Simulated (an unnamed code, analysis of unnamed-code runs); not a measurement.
# Does O_F go to the (100) surface of ZnF2?, part 2 of 2

Question: does neutral O_F prefer the (100) surface of ZnF2 or the inside, and by how much? The same defect is put at one site in each of several layers from the top towards the middle of one slab. Model: a cell of 72 host atoms with 1 F taken out and 1 O put in.

unnamed code; plane-wave PAW DFT, PBEsol; a slab with vacuum, neutral defects.

So far. Step 2 (The clean slab): On a dense mesh the slab's energy differs by under 1 meV an atom, so the sampling is kept; the layers are compared at one sampling, where most of this error should cancel, which was not tested. Step 3 (Does the supercell reconstruct?): Atoms end at most 0.01 Å from the small cell's positions, so the small cell's structure is at least a local minimum.

### Step 4. The defect, layer by layer (continued)

Level of this step: plane-wave PAW DFT, PBEsol, periodic cell with vacuum; relaxation of a neutral defect in a slab; PAW set soft_1 (unnamed code).

All relaxations:

| layer | depth (Å) | moment (μB) | outcome | structures computed | largest displacement from the input (Å) | time |
| --- | --- | --- | --- | --- | --- | --- |
| 1 | 0.00 | 1 | converged | 13 | 0.62 | 24 s |
| 2 | 1.84 | 1 | converged | 7 | 0.28 | 14 s |
| 3 | 4.25 | 1 | converged | 5 | 0.05 | 9.6 s |

The relaxation ends 11 meV an atom lower than the displaced start, with a largest force component of 0.029 eV/Å.

### Step 5. Energies and states

Single points on the relaxed structures give the energies, all at one sampling, and show where the defect's states lie.

Contents of layer2_M1.point.pbesol/input.yaml:

```yaml
crystal:
  lattice:
    - [0.0, 9.39867, 0.0]
    - [-9.405888, 0.0, 0.0]
    - [0.0, 0.0, 22.0]
  atoms:
    - { symbol: Zn, position: [0.16642785, 0.23610577, 0.33849248] }
    - { symbol: Zn, position: [0.33431014, -0.00967816, 0.44801158] }
[... 13 atom lines left out ...]
    - { symbol: Zn, position: [0.33641394, 0.49806306, 0.6594977] }
[... 17 atom lines left out ...]
    - { symbol: F, position: [0.49898578, 0.40318832, 0.70029314] }
[... 4 atom lines left out ...]
    - { symbol: Zn, position: [0.49899627, 0.73317263, 0.55780502] }
    - { symbol: Zn, position: [0.661533, 0.49795696, 0.65949729] }
[... 4 atom lines left out ...]
    - { symbol: F, position: [0.66549511, 0.84586242, 0.59441078] }
[... 2 atom lines left out ...]
    - { symbol: O, position: [0.49895729, 0.61040605, 0.63148744] }
[... 23 atom lines left out ...]
    - { symbol: F, position: [0.83705811, 0.60799834, 0.62125706] }
basis:
  ecutwfc: 420
  xc_grid: 2
hamiltonian:
  xc: pbesol
  pseudopotentials: { kind: paw, paw: { folder: soft_1 }, xc_functional: pbe }
kpoints:
  mp_grid: { grid: [2, 2, 1] }
magnetization:
  spin_polarized: true
  initial_magnetization: 1
  spin_locking: { lock_magnetization: hard }
scf:
  occupations: { method: fermi_dirac, width: 0.01 }
  max_iter: 100
output:
  forces: true
  eigenvalues: true
  eigenstates: { localisation: true }
  populations: true
  write_density: true
  write_potential: true
  volumetric_format: npy
checkpoint:
  write: "../layer2_M1.point.pbesol.run"
  compress: false
  write_wavefunctions: false
  write_every: 100000
```

Command:

```
dft run input.yaml --threads 32 --pin off --max-ram 84787MiB --backend cuda --events-out ev --progress --plain --runs-dir out --max-vram 78GiB
```

Numbers of over 12 decimals in the logs are rounded to 6 here.

What it wrote:

```text
[...]
Crystal: 72 atoms, lattice volume = 1944.862 Å³
Basis set: ecut = 420 eV, 37993 PW (Γ), exchange–correlation on 128×128×300 points (8 copies of the dense FFT grid, shifted against one another)
Bands: 384, of which v1, the nominal top of the filled ones, is band 312 counted from 1 (311 counted from 0)
[...]
spin=Collinear: LDOS preconditioning applied to the charge; magnetization (m = ρ↑ − ρ↓) channel mixes plain (no charge-response kernel on spin).
SCF iter   2: F=—  HF=-116953.560322 eV  |F-HF|=—  |Δ(HF+E_count)|=    2.27e1  Δρ=1.95e-2 (↑1.75e-2 ↓1.95e-2)  dr2=2.83e1  dr2_m=1.96e-1  M=1.000 μB ∫|m|=1.072 μB  β_m=0.37  ethr=3.10e-3  ⟨swp⟩=2.8  H [...]
[...]
SCF iter   5: F=—  HF=-116946.199269 eV  |F-HF|=—  |Δ(HF+E_count)|=   2.36e-1  Δρ=9.77e-3 (↑9.77e-3 ↓9.01e-3)  dr2=4.94e0  dr2_m=3.41e-3  M=1.000 μB ∫|m|=1.068 μB  β_m=0.66  ethr=1.02e-3  ⟨swp⟩=2.0  H [...]
SCF iter   6: F=—  HF=-116946.084162 eV  |F-HF|=—  |Δ(HF+E_count)|=   1.15e-1  Δρ=8.13e-3 (↑8.13e-3 ↓7.68e-3)  dr2=3.61e0  dr2_m=4.48e-3  M=1.000 μB ∫|m|=1.074 μB  β_m=0.66  ethr=7.92e-4  ⟨swp⟩=3.0  H [...]
[...]
SCF 1 converged in 24 iterations: F = -116945.850022 eV  dr2 = 5.30e-9
[...]
SCF converged after 24 iterations
[...]
--- Löwdin populations: 72 sites ---
[...]
spilling = 0.004923 (of n_electrons = 623.000000)
[...]
```

The job ended after 7.2 s (1 × NVIDIA GB200 with 32 threads of Arm Neoverse V2, shared host; peak memory 3.7 GiB; 82 s of CPU time).

States next to the filling edge at the first k-point, on the run's own zero (eigenstates.tsv). The participation number counts the atoms that a state is spread over, of 72; bands count from 0.

| spin | band | energy (eV) | occupation | participation | largest share on | share |
| --- | --- | --- | --- | --- | --- | --- |
| down | 305 | -3.461 | 1.00 | 43.7 | Zn64 | 0.04 |
| down | 306 | -3.366 | 1.00 | 9.6 | F46 | 0.13 |
| down | 307 | -3.350 | 1.00 | 12.0 | F7 | 0.11 |
| down | 308 | -3.340 | 1.00 | 11.2 | F19 | 0.12 |
| down | 309 | -3.139 | 1.00 | 3.4 | O48 | 0.51 |
| down | 310 | -3.119 | 1.00 | 7.4 | O48 | 0.24 |
| down | 311 | -2.761 | 0.00 | 2.9 | O48 | 0.56 |
| down | 312 | 0.343 | 0.00 | 68.3 | Zn50 | 0.02 |
| down | 313 | 1.216 | 0.00 | 49.8 | Zn52 | 0.04 |
| down | 314 | 2.292 | 0.00 | 22.9 | Zn13 | 0.07 |
| down | 315 | 2.346 | 0.00 | 24.1 | Zn64 | 0.09 |
| up | 306 | -3.464 | 1.00 | 44.6 | Zn63 | 0.03 |
| up | 307 | -3.367 | 1.00 | 9.5 | F46 | 0.13 |
| up | 308 | -3.350 | 1.00 | 12.8 | F31 | 0.11 |
| up | 309 | -3.349 | 1.00 | 8.9 | O48 | 0.26 |
| up | 310 | -3.340 | 1.00 | 11.2 | F43 | 0.12 |
| up | 311 | -3.301 | 1.00 | 8.6 | O48 | 0.19 |
| up | 312 | 0.334 | 0.00 | 68.5 | Zn50 | 0.02 |
| up | 313 | 1.206 | 0.00 | 50.1 | Zn52 | 0.03 |
| up | 314 | 2.291 | 0.00 | 23.0 | Zn13 | 0.07 |
| up | 315 | 2.323 | 0.00 | 23.6 | Zn64 | 0.09 |
| up | 316 | 2.541 | 0.00 | 61.3 | Zn64 | 0.04 |

Under PBEsol, periodic cell with vacuum at the first k-point of a 2×2×1 Γ-centred mesh, the highest filled state is spin down, spread over 7 of 72 atoms, and the lowest empty one, 0.36 eV above it, is spin down, spread over 3 of 72 atoms.

The largest moments in the atoms' spheres: O48 0.54, F34 0.12, Zn16 0.06, Zn40 0.06, Zn39 0.04, F45 0.02 μB.

Against the clean slab and F (F2 molecule) and O (O2 molecule):

| layer | depth (Å) | total moment (μB) | formation energy (eV) | against the deepest layer (eV) |
| --- | --- | --- | --- | --- |
| 1 | 0.00 | 1 | 3.53 | 0.09 |
| 2 | 1.84 | 1 | 3.33 | -0.10 |
| 3 | 4.25 | 1 | 3.44 | 0.00 |

### Step 6. Outcome

| Property | Result |
| --- | --- |
| highest less deepest of the layers obtained (PBEsol) | 0.09 eV |
| layer of the lowest energy (PBEsol) | 2 |

What this shows: Under PBEsol O_F is 0.09 eV higher in layer 1 than in layer 3, 4.2 Å down, and layer 2 is lowest of all, by 0.10 eV: it gathers just under the surface. At 600 K the Boltzmann factor between the best layer and the deepest is about 7 a site, entropy of vibration left out. The two deepest layers differ by 0.10 eV, so it has not levelled off: the slab is too thin, or the sites are unlike. The clean slab's gap at this sampling is 3.65 eV. Limits: neutral states alone; one site a layer, which need not be the same crystallographic site in every layer, at most four layers; one defect on one side of the slab, 9.4 Å from its images and with no dipole correction; the deepest layer of so thin a slab is not yet bulk, and the thickness was not varied; the in-plane lattice is the database's, not relaxed here; no adsorbates, no temperature.

[Logs are printed without paths, hosts, clocks, repeated set-up lines and the standing remarks that a program may print on its own settings, such as how far it seeks lower states.]

[Hosts, paths, dates, database ids (printed as entryN), source tags and the programs' standing remarks are cut or masked in the printed files.]

[Maps of the electrostatic potential energy from the unnamed code leave out the sawtooth potential of an applied field or a dipole correction, so their vacuum need not be flat.]
